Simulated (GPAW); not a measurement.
# Monolayer T-PtS2, strain +1 %: surface electronic structure, part 2 of 3

How far below the vacuum do the levels of monolayer T-PtS2, strain +1 % lie, and where along the normal do they sit? Spin–orbit coupling is left out of the bands unless a step names it.

GPAW 26.7.0; DFT, PBEsol, PAW datasets of GPAW, plane waves, scalar-relativistic.

So far, gap on the k-mesh (eV): step 2 (relaxation) 1.99.

## 3. Layer-resolved bands, DOS and potential

The main run: bands along the zone's path, the DOS and the planar potential.

Input file run.py:

```python
import json
import numpy as np
from ase import Atoms
from ase.parallel import paropen
from gpaw import GPAW, PW, FermiDirac, Mixer, MixerDif, setup_paths

setup_paths.insert(0, '.')
atoms = Atoms(['S', 'Pt', 'S'],
              cell=[[3.578632, 0.0, 0.0], [-1.789316, 3.099186, 0.0], [0.0, 0.0, 17.287615]],
              scaled_positions=[[0.333332, 0.666664, 0.568985], [-0.0, 0.0, 0.5], [0.666668, 0.333336, 0.431015]],
              pbc=(True, True, True))
params = dict(mode=PW(420),
              xc='PBEsol',
              kpts={'size': (12, 12, 1), 'gamma': True},
              occupations=FermiDirac(0.02),
              nbands=-8,
              maxiter=200,
              txt='gs.txt',
              mixer=Mixer(0.05, 8, 80))
atoms.calc = calc = GPAW(**params)
atoms.get_potential_energy()
ef = calc.get_fermi_level()
nk, ns = len(calc.get_ibz_k_points()), calc.get_number_of_spins()
out = dict(free=atoms.get_potential_energy(force_consistent=True), ef=ef, nel=calc.get_number_of_electrons(), cell=atoms.cell[:], frac=atoms.get_scaled_positions(wrap=False),
           eig=[[calc.get_eigenvalues(k, s) for k in range(nk)] for s in range(ns)], forces=atoms.get_forces(apply_constraint=False))
out['v'] = calc.get_electrostatic_potential().mean(axis=(0, 1))
out['site_potential'] = calc.get_atomic_electrostatic_potentials()
dos = calc.dos(shift_fermi_level=False)
e = ef + np.arange(-30, 12, 0.05)
out['e'], out['dos'] = e - ef, dos.raw_dos(e, width=0.12)
kpts = [[0.333333, 0.333333, 0.0], [0.316667, 0.316667, 0.0], [0.3, 0.3, 0.0], [0.283333, 0.283333, 0.0], ..., [0.35, 0.3, 0.0]]  # list cut here
bands = calc.fixed_density(kpts=kpts, symmetry='off', txt='bands.txt', convergence={'bands': -2})
out['band_e'] = [[bands.get_eigenvalues(k, s) for k in range(len(kpts))] for s in range(ns)]
bands.write('bands.gpw', mode='all')
with paropen('out.json', 'w') as f:
    json.dump(out, f, default=lambda a: a.tolist())
```

Started as:

```console
> gpaw-setup -f PBEsol S > setup.log
> gpaw-setup -f PBEsol Pt > setup.log
> OMP_NUM_THREADS=1 mpirun -n 2 gpaw python run.py > run.log
```

Numbers of over 12 decimals in the logs are rounded to 6 here.

The program printed:

```text
__  _  _
 | _ |_)|_||  |
 |__||  | ||/\| - 26.7.0

units:  Angstrom and eV
cores:  2
OpenMP: True

Versions:

Paths:
        _gpaw.cpython-312-x86_64-linux-gnu.so

Git-hashes:

OMP_NUM_THREADS: 1

Environment variables:
  GPAW_CPUPY:          False
  GPAW_DEBUG:          False
  GPAW_MPI_BACKEND:    cgpaw
  GPAW_MPI_OPTIONS:    None
  GPAW_NO_C_EXTENSION: False
  GPAW_NO_GPU_MPI:     False
  GPAW_TRACE:          False
  GPAW_USE_GPUS:       False

Input parameters:
  mode=PW(ecut=420.0),
  kpts=MonkhorstPack(size=(12, 12, 1), gamma=True),
  maxiter=200,
  mixer=Pulay(name='pulay', nmaxold=8, beta=0.05, weight=80, sigma=0.015, g_ss=None),
  nbands=-8,
  occupations=Occupations(name='fermi-dirac', width=0.02, fixmagmom=False),
  xc=XC(name='PBEsol')

Diagonalizing LCAO Hamiltonian
Converting LCAO to pw mode

         S

       Pt   S

Atoms  # Å, Bohr magnetons
|   | symbol |         x |        y |        z |    initial magnetic moments |
|---|--------|-----------|----------|----------|-----------------------------|
| 0 |      S | -0.000000 | 2.066116 | 9.836394 | ( 0.0000,  0.0000,  0.0000) |
| 1 |     Pt |  0.000000 | 0.000000 | 8.643807 | ( 0.0000,  0.0000,  0.0000) |
| 2 |      S |  1.789316 | 1.033070 | 7.451221 | ( 0.0000,  0.0000,  0.0000) |

Unit cell  # Å
| periodic |         x |        y |         z |   lengths |     angles |
|----------|-----------|----------|-----------|-----------|------------|
|      yes |  3.578632 | 0.000000 |  0.000000 |  3.578632 |  90.000000 |
|      yes | -1.789316 | 3.099186 |  0.000000 |  3.578632 |  90.000000 |
|      yes |  0.000000 | 0.000000 | 17.287615 | 17.287615 | 120.000002 |

Number of symmetries: 4
Symmetry operations  # r_c * U_cc + t_c -> r_c
|   | kind |            matrix            |
|---|------|------------------------------|
| 0 |  E   |  1, 0, 0,  0, 1, 0,  0, 0, 1 |
| 1 |  C2  |  1, 0, 0, -1,-1, 0,  0, 0,-1 |
| 2 |  σ   | -1, 0, 0,  1, 1, 0,  0, 0, 1 |
| 3 |  i   | -1, 0, 0,  0,-1, 0,  0, 0,-1 |

BZ-sampling:
  Number of BZ points: 144
  Number of IBZ points: 43

  Monkhorst-Pack size: [12, 12, 1]
  Monkhorst-Pack shift: [0.041667, 0.041667, 0.0]

K-points  # in reciprocal-cell coordinates
|     |                                coordinates |     weight |
|-----|--------------------------------------------|------------|
|   0 | ( -0.00000000,  -0.00000000,   0.00000000) | 0.00694444 |
|   1 | ( -0.00000000,   0.08333333,   0.00000000) | 0.01388889 |
|   2 | ( -0.00000000,   0.16666667,   0.00000000) | 0.01388889 |
|   3 | ( -0.00000000,   0.25000000,   0.00000000) | 0.01388889 |
|   4 | ( -0.00000000,   0.33333333,   0.00000000) | 0.01388889 |
|   5 | ( -0.00000000,   0.41666667,   0.00000000) | 0.01388889 |
|   6 | ( -0.00000000,   0.50000000,   0.00000000) | 0.00694444 |
|   7 | (  0.08333333,  -0.00000000,   0.00000000) | 0.02777778 |
|   8 | (  0.08333333,   0.08333333,   0.00000000) | 0.02777778 |
|   9 | (  0.08333333,   0.16666667,   0.00000000) | 0.02777778 |
| ... |                                            |            |
|  42 | (  0.50000000,   0.50000000,   0.00000000) | 0.01388889 |

Plane wave coefficients: 3792
Cutoff: 420.0 eV

Spin-components: 1 (collinear spins)
Bands:           22
Projectors:      16
Spin-degeneracy: 2
Datatype:        complex128

  Storage: CPU
  Wave functions: 55_624_800 bytes (27_812_400 per core)
  Projectors: 58_153_200 bytes (29_076_600 per core)

Parallelization:
  kpt:    2
  domain: 1
  band:   1

Density:
  Valence electrons: 28.0
  Components: 1
  Grid points: [18 18 84]
  Charge: 0.0  # |e|

Potential:
  Grid points: [18 18 84]

species:
  S:
    name:    Sulfur
    Z:       16.0
    valence: 6
    core:    10
    charge:  0.0  # [|e|]
    compensation charges:
      type: gauss
      rc: 0.24  # [Å]
      lmax: 2
    cutoffs:
      filter: 1.77  # [Å]
      core: 1.66  # [Å]
    projectors
    | kind |    occ | energy [eV] | rcut [Å] |
    |------|--------|-------------|----------|
    |   3s |  2.000 |     -17.192 |    0.974 |
    |   3p |  4.000 |      -6.978 |    0.979 |
    |    s |        |      10.020 |    0.974 |
    |    p |        |      20.234 |    0.979 |
    |    d |        |       0.000 |    0.900 |

    Using partial waves for S as LCAO basis

  Pt:
    name:    Platinum
    Z:       78.0
    valence: 16
    core:    62
    charge:  0.0  # [|e|]
    compensation charges:
      type: gauss
      rc: 0.41  # [Å]
      lmax: 2
    cutoffs:
      filter: 2.26  # [Å]
      core: 2.26  # [Å]
    projectors
    | kind |    occ | energy [eV] | rcut [Å] |
    |------|--------|-------------|----------|
    |   6s |  1.000 |      -5.666 |    1.307 |
    |   5p |  6.000 |     -56.073 |    1.371 |
    |   6p |  0.000 |      -0.783 |    1.371 |
    |   5d |  9.000 |      -6.179 |    1.307 |
    |    s |        |      21.545 |    1.307 |
    |    d |        |      21.032 |    1.307 |

    Using partial waves for Pt as LCAO basis

Reference energy: -521915.989661  # eV

eigensolver:
  PPCG
  Converge bands: occupied
  niter=2

density mixing:
  Pulay-Mixer
  Linear mixing parameters: 0.05
  Old densities: 8
  Fourier metric: weight=80, sigma=0.015

occupation numbers:
  Fermi-Dirac:
    width: 0.0200  # eV

poisson solver:
  ecut: 3360.0  # eV

xc functional:
  name: PBEsol with 2 nearest neighbor stencil

Initialization done in: 2.756 s

convergence criteria:
- Maximum [total energy] change in last 3 cyles: 0.0005 eV / valence electron
- Maximum integral of absolute [dens]ity change: 0.0001 electrons / valence electron
- Maximum integral of absolute [eigenst]ate change: 4e-08 eV^2 / valence electron
maximum number of iterations: 200

SCF iterations
|iter     |     time |      energy | eigst |  dens |
|---------|----------|-------------|-------|-------|
|iter:   1|          |  -18.649001 | +0.32 |       |
|iter:   2|          |  -18.127480 | -1.23 | -1.06 |
|iter:   3|          |  -17.252868 | -0.97 | -1.13 |
|iter:   4|          |  -17.208606 | -2.34 | -1.46 |
|iter:   5|          |  -17.146756 | -2.53 | -1.52 |
|iter:   6|          |  -17.147929 | -2.49 | -1.99 |
|iter:   7|          |  -17.134277c| -2.93 | -2.05 |
|iter:   8|          |  -17.134368c| -4.26 | -2.87 |
|iter:   9|          |  -17.134421c| -4.54 | -3.01 |
|iter:  10|          |  -17.134429c| -5.30 | -3.55 |
|iter:  11|          |  -17.134456c| -5.25 | -3.59 |
|iter:  12|          |  -17.134456c| -5.99 | -4.02c|
|iter:  13|          |  -17.134455c| -6.63 | -4.37c|
|iter:  14|          |  -17.134458c| -6.29 | -4.38c|
|iter:  15|          |  -17.134458c| -7.17 | -5.12c|
|iter:  16|          |  -17.134458c| -7.58c| -5.29c|

Converged in 16 steps
SCF loop duration: 41.512 s (2.594 s/step)
Energy contributions relative to reference atoms: (reference = -521915.989661)

Energy contributions:
  Kinetic:          -3.657781
  Coulomb:           0.226477
  Zero:             -0.424346
  External:          0.000000
  Xc:              -13.278808
  Entropy:          -0.000000
  Spinorbit:         0.000000
  ----------------------------
  Free energy:     -17.134458
  Extrapolated:    -17.134458

dipole moment: (-6.208172, -10.752868, 0.000006)  # |e|*Ang

Fermi level: -1.792
Eigenvalues  # (at kpt = [-0.000, -0.000, 0.000])
| band index |      eig [eV] | occ [0-2] |
|------------|---------------|-----------|
|          0 |       -55.636 |     2.000 |
|        ... |               |           |
|          6 |        -8.455 |     2.000 |
|          7 |        -7.902 |     2.000 |
|          8 |        -5.673 |     2.000 |
|          9 |        -5.672 |     2.000 |
|         10 |        -3.413 |     2.000 |
|         11 |        -3.342 |     2.000 |
|         12 |        -3.023 |     2.000 |
|         13 |        -3.023 |     2.000 |
|         14 |         0.560 |     0.000 |
|         15 |         0.560 |     0.000 |
|         16 |         2.775 |     0.000 |
|         17 |         3.008 |     0.000 |
|         18 |         3.613 |     0.000 |
|         19 |         3.869 |     0.000 |
|         20 |         5.132 |     0.000 |
|         21 |         5.667 |     0.000 |

Gap: 1.683 eV
Transition (v -> c):
  (s=0, k=16, n=13, [0.17, 0.17, 0.00]) -> (s=0, k=21, n=14, [0.25, -0.00, 0.00])
Direct/indirect transitions are different
Direct gap: 1.822 eV
Transition at: (s=0, k=21, n=13, [0.25, -0.00, 0.00])

Forces  # eV/Ang
|       x |        y |        z |
|---------|----------|----------|
| 0.00000 |  0.00000 |  0.01032 |  # S    0
| 0.00000 |  0.00000 |  0.00000 |  # Pt   1
| 0.00000 | -0.00000 | -0.01032 |  # S    2

Force computation time: 0.152  # s

timing:  # [seconds]
  Total:  96.184  # ━━━━━━━━━━━━━━━━━━━━━━━━━━━━━━━━━━━━━━━━━━━━━━━━━━━━━━━━━
  Init:    2.211  # ━╸
  SCF:    41.512  # ━━━━━━━━━━━━━━━━━━━━━━━━╸
  Forces:  0.152  #

Max RSS: 312.918  # MiB
```

Elapsed: 98 s, on 2 MPI ranks of Intel Xeon at 2.80GHz (Skylake/Cascade Lake), shared host.

This step gave:

- free energy: -17.13 eV
- Fermi energy: -1.792 eV
- gap on the k-mesh: 1.683 eV
- ionisation potential, upper face: 6.332 eV
- upper vacuum level less the lowest empty level (Kohn–Sham affinity): 4.649 eV
- ionisation potential, lower face: 6.332 eV

A(k,E), total over k along the path and E. Zero: valence-band maximum.

Values in eV⁻¹, 12 rows by 16 columns, each cell a mean:
```
0.01 0.07 0.12 0.15 1.30 2.07 2.53 2.44 1.83 1.26 0.70 0.45 0.75 0.77 0.58 0.01
0.01 0.02 0.02 0.02 0.04 0.16 0.68 0.36 0.08 0.05 0.15 0.43 0.37 0.10 0.03 0.01
0.03 0.03 0.03 0.03 0.05 0.14 0.57 0.29 0.08 0.06 0.06 0.09 0.12 0.07 0.04 0.03
0.84 0.89 0.86 0.67 1.04 1.56 1.17 1.47 1.22 0.88 1.09 1.59 1.61 1.60 1.32 0.87
0.87 0.85 0.88 1.03 0.69 0.11 0.06 0.07 0.49 0.85 0.62 0.09 0.06 0.07 0.40 0.86
0.08 0.12 0.53 0.79 0.93 0.70 0.25 0.46 0.87 0.58 0.14 0.05 0.04 0.05 0.06 0.07
1.65 1.24 1.21 1.75 1.68 2.21 3.13 2.74 1.81 2.04 2.12 0.95 0.34 0.89 1.55 1.64
0.92 1.70 1.63 0.86 0.87 0.63 0.15 0.33 0.87 0.87 1.19 2.41 3.08 1.96 1.10 0.90
1.63 0.74 0.28 0.24 0.86 1.60 1.68 1.65 1.31 0.86 0.94 1.03 0.97 1.51 1.47 1.69
1.08 1.63 1.90 1.86 1.01 0.18 0.12 0.14 0.53 1.09 1.10 1.49 1.67 1.68 1.73 1.06
2.29 2.05 2.18 2.20 2.21 1.90 1.56 1.71 2.10 2.27 1.99 1.08 0.91 0.88 1.17 2.20
0.23 0.40 0.16 0.14 0.29 0.65 0.96 0.82 0.44 0.21 0.42 0.83 0.85 0.85 0.85 0.30
```
Columns: k along the path (Å⁻¹) from 0 to 2.77; rows upwards: E (eV) from -6.83 to 6.57.

A(k,E), top over k along the path and E. Zero: valence-band maximum.

Ten even steps from '0' (0.00 eV⁻¹) to '9' (0.82 eV⁻¹), each cell a mean:
```
000000039745554696100000001100
000000000377677400122222210000
000000000001110000000000000000
000000000000000000000000000000
000000000000000000000000000000
000000000012221000000011000000
001110001110001111111222232100
322222221000000010121000001233
000000000000000001000000000000
000000000000000000000000000000
000011222210001121100000000000
111110233444444433422000000111
222122100012221000021221133222
000110000100000100001222200000
111000000000000000001111111111
000000000000000000000000000000
332210000000000000000100012333
000011100000000000111012211000
000001111100000111111000000000
100011100112221100000000000001
000000000000000000000000000000
000000000000000000000000000000
```
Columns: k along the path (Å⁻¹) from 0 to 2.77; rows upwards: E (eV) from -6.83 to 6.57.

A(k,E), middle over k along the path and E. Zero: valence-band maximum.

Ten even steps from '_' (0.00 eV⁻¹) to '@' (2.07 eV⁻¹), each cell a mean:
```
______________________________......________________....____
______________________........______................________
____________________________________________________________
____________________________________________________________
____________________________________________________________
______________________......________________________________
____......________....______..__________..::::::::::::..____
::::......::::::..______________..__......____________..::::
____________________________________________________________
____________________________________________________________
__________..........__________......________________________
..::::....__::--::--------------::----::..____________......
==--::..::--..________......__________--::........--------==
______....______....____________..______..------::..________
..--==++==--::..__________________....::::--**@@@@**++==::..
::..______________..==******==::..____..::--::__..::......::
++++==--..__..--====::______..--==--::::......____..--==++++
______..::::::..__________________....::....::----::::______
__..::::::::::::::..__________..::::::::::..__________::..__
++==::--====++++====----------====++++--::::............--++
__......________::--++++++++++==::..__..::..________..::..__
____________________________________________::::::..________
```
Columns: k along the path (Å⁻¹) from 0 to 2.77; rows upwards: E (eV) from -6.83 to 6.57.

[end of part 2 of 3]

[Logs are printed without paths, hosts, clocks, repeated set-up lines and the standing remarks that a program may print on its own settings, such as how far it seeks lower states.]

[Hosts, paths, dates, database ids (printed as entryN), source tags and the programs' standing remarks are cut or masked in the printed files.]

[Maps of the electrostatic potential energy from the unnamed code leave out the sawtooth potential of an applied field or a dipole correction, so their vacuum need not be flat; work functions include it.]
